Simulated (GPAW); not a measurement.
Planning a run of GPAW 26.7.0 on NbInO4 (P2/c). The input:

```python
import json
import numpy as np
from gpaw.mpi import world
from gpaw import GPAW

calc = GPAW('gs.gpw').fixed_density(kpts={'size': (6, 4, 6), 'gamma': True},
    nbands=221,
    convergence={'bands': 190},
    txt='nscf.txt')
calc.write('full.gpw', mode='all')
res = {}
kpts = calc.get_ibz_k_points()
res['kpts'] = kpts
res['eigenvalues'] = [calc.get_eigenvalues(kpt=k) for k in range(len(kpts))]
res['n_electrons'] = calc.get_number_of_electrons()

if world.rank == 0:
    with open('result.json', 'w') as f:
        json.dump(res, f, default=lambda x: x.tolist())
```

```sh
mpirun -n 4 gpaw python run.py
```

The stored states that it reads are on a 6×4×6 mesh. Symmetry: P2/c, No. 13, monoclinic system. The conventional cell has a = 4.835 Å, b = 5.771 Å, c = 5.144 Å, α = 90.00°, β = 91.13°, γ = 90.00°. Nb has 6 O at 1.88 to 2.15 Å nearest. Nearest to In lie 6 O at 2.10 to 2.23 Å. Nearest to O lie 1 Nb at 1.88 Å and 2 In at 2.15 to 2.23 Å. Nearest to O lie 2 Nb at 1.98 to 2.15 Å and 1 In at 2.10 Å. Farther neighbours and most contacts between anions are not listed.

Question: How long will it take on 4 MPI ranks of AMD EPYC 9R14 (Zen 4), shared host, and how much memory?

It took 5.9 min; on shared hardware allow 2.9 min to 12 min. Peak host memory was 2.7 GiB.

[Paths, hosts, dates, memory and timing lines, banners, echoed tables and standing remarks are left out of the program output.]

[Logs are printed without paths, hosts, clocks, repeated set-up lines and the standing remarks that a program may print on its own settings, such as how far it seeks lower states.]

[Runs of the session that timed out or met a known fault of the program may be left out.]

[Hosts, paths, dates, database ids (printed as entryN), source tags and the programs' standing remarks are cut or masked in the printed files.]
